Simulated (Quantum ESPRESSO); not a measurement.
# Grüneisen parameters and expansion of AlAs (F-43m), part 4 of 8

Aim: how the vibrations of AlAs shift with volume, and the expansion that follows.

Measurements to reproduce:
- heat capacity C_P per formula unit 45.8 J/mol/K and bulk modulus 77 GPa near room temperature (given in “High-Throughput Prediction of Finite-Temperature Properties using the Quasi-Harmonic Approximation”, 2016, arXiv:1603.06924)

Quantum ESPRESSO 7.5; DFT LDA, scalar-relativistic, plane waves, PseudoDojo norm-conserving pseudopotentials.

So far. Step 3 (Finding the static equilibrium): After the last step pw.x solved the final cell once more on a basis chosen for it, which moves the energy without moving the atoms. Step 4 (Self-consistent run): On a basis chosen for the relaxed cell the pressure is -0.063 GPa, small enough for phonons.

## Step 5: Born charges and dielectric tensor

In a polar crystal the Born charges and ε∞ give the long-range dipole term that a finite supercell misses. They are those of this k-mesh and were not tested on a denser one; where the gap is small they converge slowly, and the LO modes with them.

ph.in reads:

```
phonons
&inputph
   prefix = 'x'
   outdir = './tmp'
   fildyn = 'x.dyn'
   tr2_ph = 1.0d-18
   epsil = .true.
/
0.000000000 0.000000000 0.000000000
```

scf.in reads:

```
&control
   calculation = 'scf'
   prefix = 'x'
   outdir = './tmp'
   pseudo_dir = './pseudo'
   tprnfor = .true.
   tstress = .true.
/
&system
   ibrav = 0
   nat = 2
   ntyp = 2
   ecutwfc = 80.0
   occupations = 'fixed'
   nbnd = 11
/
&electrons
   conv_thr = 1.0d-12
   mixing_beta = 0.7
   electron_maxstep = 100
/
ATOMIC_SPECIES
 Al     26.9815  Al.upf
 As     74.9216  As.upf
CELL_PARAMETERS angstrom
     0.000000000    2.811328084    2.811328084
     2.811328084    0.000000000    2.811328084
     2.811328084    2.811328084    0.000000000
ATOMIC_POSITIONS crystal
 Al     0.000000000   0.000000000   0.000000000
 As     0.250000000   0.250000000   0.250000000
K_POINTS automatic
 8 8 8 0 0 0
```

Launch:

```sh
OMP_NUM_THREADS=1 mpirun -n 8 ph.x -nk 8 -in ph.in > ph.out
```

Log:

```text
[banner, memory and clock lines left out]
Program PHONON v.7.5

     ./tmp/x.save/

     IMPORTANT: XC functional enforced from input :
     Exchange-correlation= PW
                           (   1   4   0   0   0   0   0)
     Any further DFT definition will be discarded
     Please, verify this is what you really want

     G-vector sticks info

     Reading collected, re-writing distributed wavefunctions in ./tmp/

     Number and degeneracy of irreps per q-point
       N         xq(1)         xq(2)         xq(3)   N irreps
       1   0.000000000   0.000000000   0.000000000       2
        3   3

     Calculation of q =    0.0000000   0.0000000   0.0000000

     phonons

     bravais-lattice index     =            0
     lattice parameter (alat)  =       7.5132  a.u.
     unit-cell volume          =     299.8895 (a.u.)^3
     number of atoms/cell      =            2
     number of atomic types    =            2
     kinetic-energy cut-off    =      80.0000  Ry
     charge density cut-off    =     320.0000  Ry
     convergence threshold     =      1.0E-18
     beta                      =       0.7000
     number of iterations used =            4
     Exchange-correlation= PW
                           (   1   4   0   0   0   0   0)

     celldm(1)=    7.51321  celldm(2)=    0.00000  celldm(3)=    0.00000
     celldm(4)=    0.00000  celldm(5)=    0.00000  celldm(6)=    0.00000

     crystal axes: (cart. coord. in units of alat)
               a(1) = (  0.0000  0.7071  0.7071 )
               a(2) = (  0.7071  0.0000  0.7071 )
               a(3) = (  0.7071  0.7071  0.0000 )

     reciprocal axes: (cart. coord. in units 2 pi/alat)
               b(1) = ( -0.7071  0.7071  0.7071 )
               b(2) = (  0.7071 -0.7071  0.7071 )
               b(3) = (  0.7071  0.7071 -0.7071 )

     Atoms inside the unit cell:

     Cartesian axes

     site n.  atom      mass           positions (alat units)
        1  Al     26.9815   tau(    1) = (    0.00000    0.00000    0.00000  )
        2  As     74.9216   tau(    2) = (    0.35355    0.35355    0.35355  )

     Computing dynamical matrix for
                    q = (   0.0000000   0.0000000   0.0000000 )

     25 Sym.Ops. (with q -> -q+G )

     G cutoff =  457.5526  (  29003 G-vectors)     FFT grid: ( 45, 45, 45)
     number of k points=    29
                       cart. coord. in units 2pi/alat
        k(    1) = (   0.0000000   0.0000000   0.0000000), wk =   0.0039062
        k(    2) = (   0.0883883   0.0883883  -0.0883883), wk =   0.0312500
        k(    3) = (   0.1767767   0.1767767  -0.1767767), wk =   0.0312500
        k(    4) = (   0.2651650   0.2651650  -0.2651650), wk =   0.0312500
        k(    5) = (  -0.3535534  -0.3535534   0.3535534), wk =   0.0156250
        k(    6) = (   0.1767767   0.0000000   0.0000000), wk =   0.0234375
        k(    7) = (   0.2651650   0.0883883  -0.0883883), wk =   0.0937500
        k(    8) = (   0.3535534   0.1767767  -0.1767767), wk =   0.0937500
        k(    9) = (  -0.2651650  -0.4419417   0.4419417), wk =   0.0937500
        k(   10) = (  -0.1767767  -0.3535534   0.3535534), wk =   0.0937500
        k(   11) = (  -0.0883883  -0.2651650   0.2651650), wk =   0.0937500
        k(   12) = (   0.0000000  -0.1767767   0.1767767), wk =   0.0468750
        k(   13) = (   0.3535534   0.0000000   0.0000000), wk =   0.0234375
        k(   14) = (   0.4419417   0.0883883  -0.0883883), wk =   0.0937500
        k(   15) = (  -0.1767767  -0.5303301   0.5303301), wk =   0.0937500
        k(   16) = (  -0.0883883  -0.4419417   0.4419417), wk =   0.0937500
[...]
k(   22) = (   0.3535534   0.1767767   0.0000000), wk =   0.0937500
        k(   23) = (  -0.2651650  -0.4419417   0.6187184), wk =   0.1875000
        k(   24) = (  -0.1767767  -0.3535534   0.5303301), wk =   0.0937500
        k(   25) = (  -0.1767767  -0.5303301   0.7071068), wk =   0.0937500
        k(   26) = (  -0.0883883  -0.4419417   0.6187184), wk =   0.1875000
        k(   27) = (   0.0000000  -0.3535534   0.5303301), wk =   0.0937500
        k(   28) = (  -0.7071068   0.1767767  -0.0000000), wk =   0.0468750
        k(   29) = (  -0.7071068   0.3535534   0.0000000), wk =   0.0234375

     PseudoPot. # 1 for Al read from file:
     ./pseudo/Al.upf
     Pseudo is Norm-conserving + core correction, Zval =  3.0
     Using radial grid of 1854 points,  6 beta functions with:
                l(1) =   0
                l(2) =   0
                l(3) =   1
                l(4) =   1
                l(5) =   2
                l(6) =   2

     PseudoPot. # 2 for As read from file:
     ./pseudo/As.upf
     Pseudo is Norm-conserving + core correction, Zval = 15.0
     Using radial grid of 1326 points,  6 beta functions with:
                l(1) =   0
                l(2) =   0
                l(3) =   1
                l(4) =   1
                l(5) =   2
                l(6) =   2

     Mode symmetry, T_d (-43m)  point group:

     Electric field:
     Dielectric constant
     Born effective charges as d Force / d E

     Atomic displacements:
     There are    2 irreducible representations

     Representation     1      3 modes -  To be done

     Representation     2      3 modes -  To be done

     Alpha used in Ewald sum =   2.8000

     Electric Fields Calculation

      thresh= 1.000E-02 alpha_mix =  0.700 |ddv_scf|^2 =  2.030E-07

      thresh= 4.506E-05 alpha_mix =  0.700 |ddv_scf|^2 =  1.681E-08

      thresh= 1.296E-05 alpha_mix =  0.700 |ddv_scf|^2 =  6.067E-10

      thresh= 2.463E-06 alpha_mix =  0.700 |ddv_scf|^2 =  7.739E-12

      thresh= 2.782E-07 alpha_mix =  0.700 |ddv_scf|^2 =  2.416E-14

      thresh= 1.554E-08 alpha_mix =  0.700 |ddv_scf|^2 =  5.988E-16

      thresh= 2.447E-09 alpha_mix =  0.700 |ddv_scf|^2 =  3.525E-18

      thresh= 1.878E-10 alpha_mix =  0.700 |ddv_scf|^2 =  4.432E-20

     End of electric fields calculation

          Dielectric constant in cartesian axis

          (       9.954255237       0.000000000       0.000000000 )
          (       0.000000000       9.954255237      -0.000000000 )
          (       0.000000000       0.000000000       9.954255237 )

          Effective charges (d Force / dE) in cartesian axis without acoustic sum rule applied (asr)

           atom    1  Al    Mean Z*:        2.11388
      Ex  (        2.11388       -0.00000       -0.00000 )
      Ey  (       -0.00000        2.11388        0.00000 )
      Ez  (       -0.00000       -0.00000        2.11388 )
           atom    2  As    Mean Z*:       -2.19841
      Ex  (       -2.19841        0.00000       -0.00000 )
      Ey  (        0.00000       -2.19841       -0.00000 )
      Ez  (       -0.00000       -0.00000       -2.19841 )

          Effective charges Sum: Mean:       -0.08453
             -0.08453        0.00000       -0.00000
              0.00000       -0.08453       -0.00000
             -0.00000       -0.00000       -0.08453

          Effective charges (d Force / dE) in cartesian axis with asr applied:
           atom    1  Al    Mean Z*:        2.15614
      E*x (        2.15614       -0.00000        0.00000 )
      E*y (       -0.00000        2.15614        0.00000 )
      E*z (        0.00000        0.00000        2.15614 )
           atom    2  As    Mean Z*:       -2.15614
      E*x (       -2.15614        0.00000       -0.00000 )
      E*y (        0.00000       -2.15614       -0.00000 )
      E*z (       -0.00000       -0.00000       -2.15614 )

     Representation #   1 modes #   1   2   3

     Self-consistent Calculation

      thresh= 1.000E-02 alpha_mix =  0.700 |ddv_scf|^2 =  4.341E-06

      thresh= 2.083E-04 alpha_mix =  0.700 |ddv_scf|^2 =  1.073E-06

      thresh= 1.036E-04 alpha_mix =  0.700 |ddv_scf|^2 =  6.365E-10

      thresh= 2.523E-06 alpha_mix =  0.700 |ddv_scf|^2 =  3.408E-12

      thresh= 1.846E-07 alpha_mix =  0.700 |ddv_scf|^2 =  9.179E-14

      thresh= 3.030E-08 alpha_mix =  0.700 |ddv_scf|^2 =  9.172E-16

      thresh= 3.029E-09 alpha_mix =  0.700 |ddv_scf|^2 =  1.720E-17

      thresh= 4.148E-10 alpha_mix =  0.700 |ddv_scf|^2 =  9.860E-19

     End of self-consistent calculation

     Convergence has been achieved

     Representation #   2 modes #   4   5   6

     Self-consistent Calculation

      thresh= 1.000E-02 alpha_mix =  0.700 |ddv_scf|^2 =  1.698E-09

      thresh= 4.121E-06 alpha_mix =  0.700 |ddv_scf|^2 =  1.094E-10

      thresh= 1.046E-06 alpha_mix =  0.700 |ddv_scf|^2 =  1.625E-11

      thresh= 4.032E-07 alpha_mix =  0.700 |ddv_scf|^2 =  3.829E-13

      thresh= 6.187E-08 alpha_mix =  0.700 |ddv_scf|^2 =  1.487E-15

      thresh= 3.856E-09 alpha_mix =  0.700 |ddv_scf|^2 =  2.308E-17

      thresh= 4.805E-10 alpha_mix =  0.700 |ddv_scf|^2 =  5.923E-19

     End of self-consistent calculation

     Convergence has been achieved

     Number of q in the star =    1
     List of q in the star:
          1   0.000000000   0.000000000   0.000000000

          Dielectric constant in cartesian axis

          (       9.954255237       0.000000000       0.000000000 )
          (       0.000000000       9.954255237      -0.000000000 )
          (       0.000000000       0.000000000       9.954255237 )

          Effective charges (d Force / dE) in cartesian axis without acoustic sum rule applied (asr)

           atom    1  Al    Mean Z*:        2.11388
      Ex  (        2.11388       -0.00000       -0.00000 )
      Ey  (       -0.00000        2.11388        0.00000 )
      Ez  (       -0.00000       -0.00000        2.11388 )
           atom    2  As    Mean Z*:       -2.19841
      Ex  (       -2.19841        0.00000       -0.00000 )
      Ey  (        0.00000       -2.19841       -0.00000 )
      Ez  (       -0.00000       -0.00000       -2.19841 )

          Effective charges Sum: Mean:       -0.08453
             -0.08453        0.00000       -0.00000
              0.00000       -0.08453       -0.00000
             -0.00000       -0.00000       -0.08453

          Effective charges (d Force / dE) in cartesian axis with asr applied:
           atom    1  Al    Mean Z*:        2.15614
      E*x (        2.15614       -0.00000        0.00000 )
      E*y (       -0.00000        2.15614        0.00000 )
      E*z (        0.00000        0.00000        2.15614 )
           atom    2  As    Mean Z*:       -2.15614
      E*x (       -2.15614        0.00000       -0.00000 )
      E*y (        0.00000       -2.15614       -0.00000 )
      E*z (       -0.00000       -0.00000       -2.15614 )

     Diagonalizing the dynamical matrix

     q = (    0.000000000   0.000000000   0.000000000 )

 **************************************************************************
     freq (    1) =       0.112841 [THz] =       3.763957 [cm-1]
     freq (    2) =       0.112841 [THz] =       3.763957 [cm-1]
     freq (    3) =       0.112841 [THz] =       3.763957 [cm-1]
     freq (    4) =      10.770875 [THz] =     359.277719 [cm-1]
     freq (    5) =      10.770875 [THz] =     359.277719 [cm-1]
     freq (    6) =      10.770875 [THz] =     359.277719 [cm-1]
 **************************************************************************

     Mode symmetry, T_d (-43m)  point group:

     freq (   1-   3) =          3.8  [cm-1]   --> T_2  G_15 P_4   I+R
     freq (   4-   6) =        359.3  [cm-1]   --> T_2  G_15 P_4   I+R
```

Wall time 92 s (8 MPI ranks of Arm Neoverse V1, shared host); 12 min of CPU time.

Numbers from this step:

```
Γ frequencies : 3.76, 3.76, 3.76, 359.3, 359.3, 359.3 cm⁻¹ (negative: imaginary)
Γ symmetry    : T_2 G_15 P_4 I+R, T_2 G_15 P_4 I+R, T_2 G_15 P_4 I+R, T_2 G_15 P_4 I+R, T_2 G_15 P_4 I+R, T_2 G_15 P_4 I+R
```

ε∞:

```
9.95 0.00 0.00
0.00 9.95 0.00
0.00 0.00 9.95
```

Born charge (rows field, columns displacement), before the sum rule (e), principal values of the symmetric part by kind of site:

| atom | atoms with these values | low | middle | high | mean |
| --- | --- | --- | --- | --- | --- |
| Al1 | 1 | 2.11 | 2.11 | 2.11 | 2.11 |
| As2 | 1 | -2.20 | -2.20 | -2.20 | -2.20 |

In full for Al1:

```
2.11 0.00 0.00
0.00 2.11 0.00
0.00 0.00 2.11
```

The Born charges sum to zero within 0.085 e; the rest is removed before use. Acoustic frequencies in this log differ from zero by the error of the sum rule, which ph.x does not impose.

[end of part 4 of 8]

[Logs are printed without paths, hosts, clocks, repeated set-up lines and the standing remarks that a program may print on its own settings, such as how far it seeks lower states.]

[Hosts, paths, dates, database ids (printed as entryN), source tags and the programs' standing remarks are cut or masked in the printed files.]

[A step with changed settings may run another functional than the one named; its input shows which.]

[Of the runs on displaced cells, only some may be shown.]
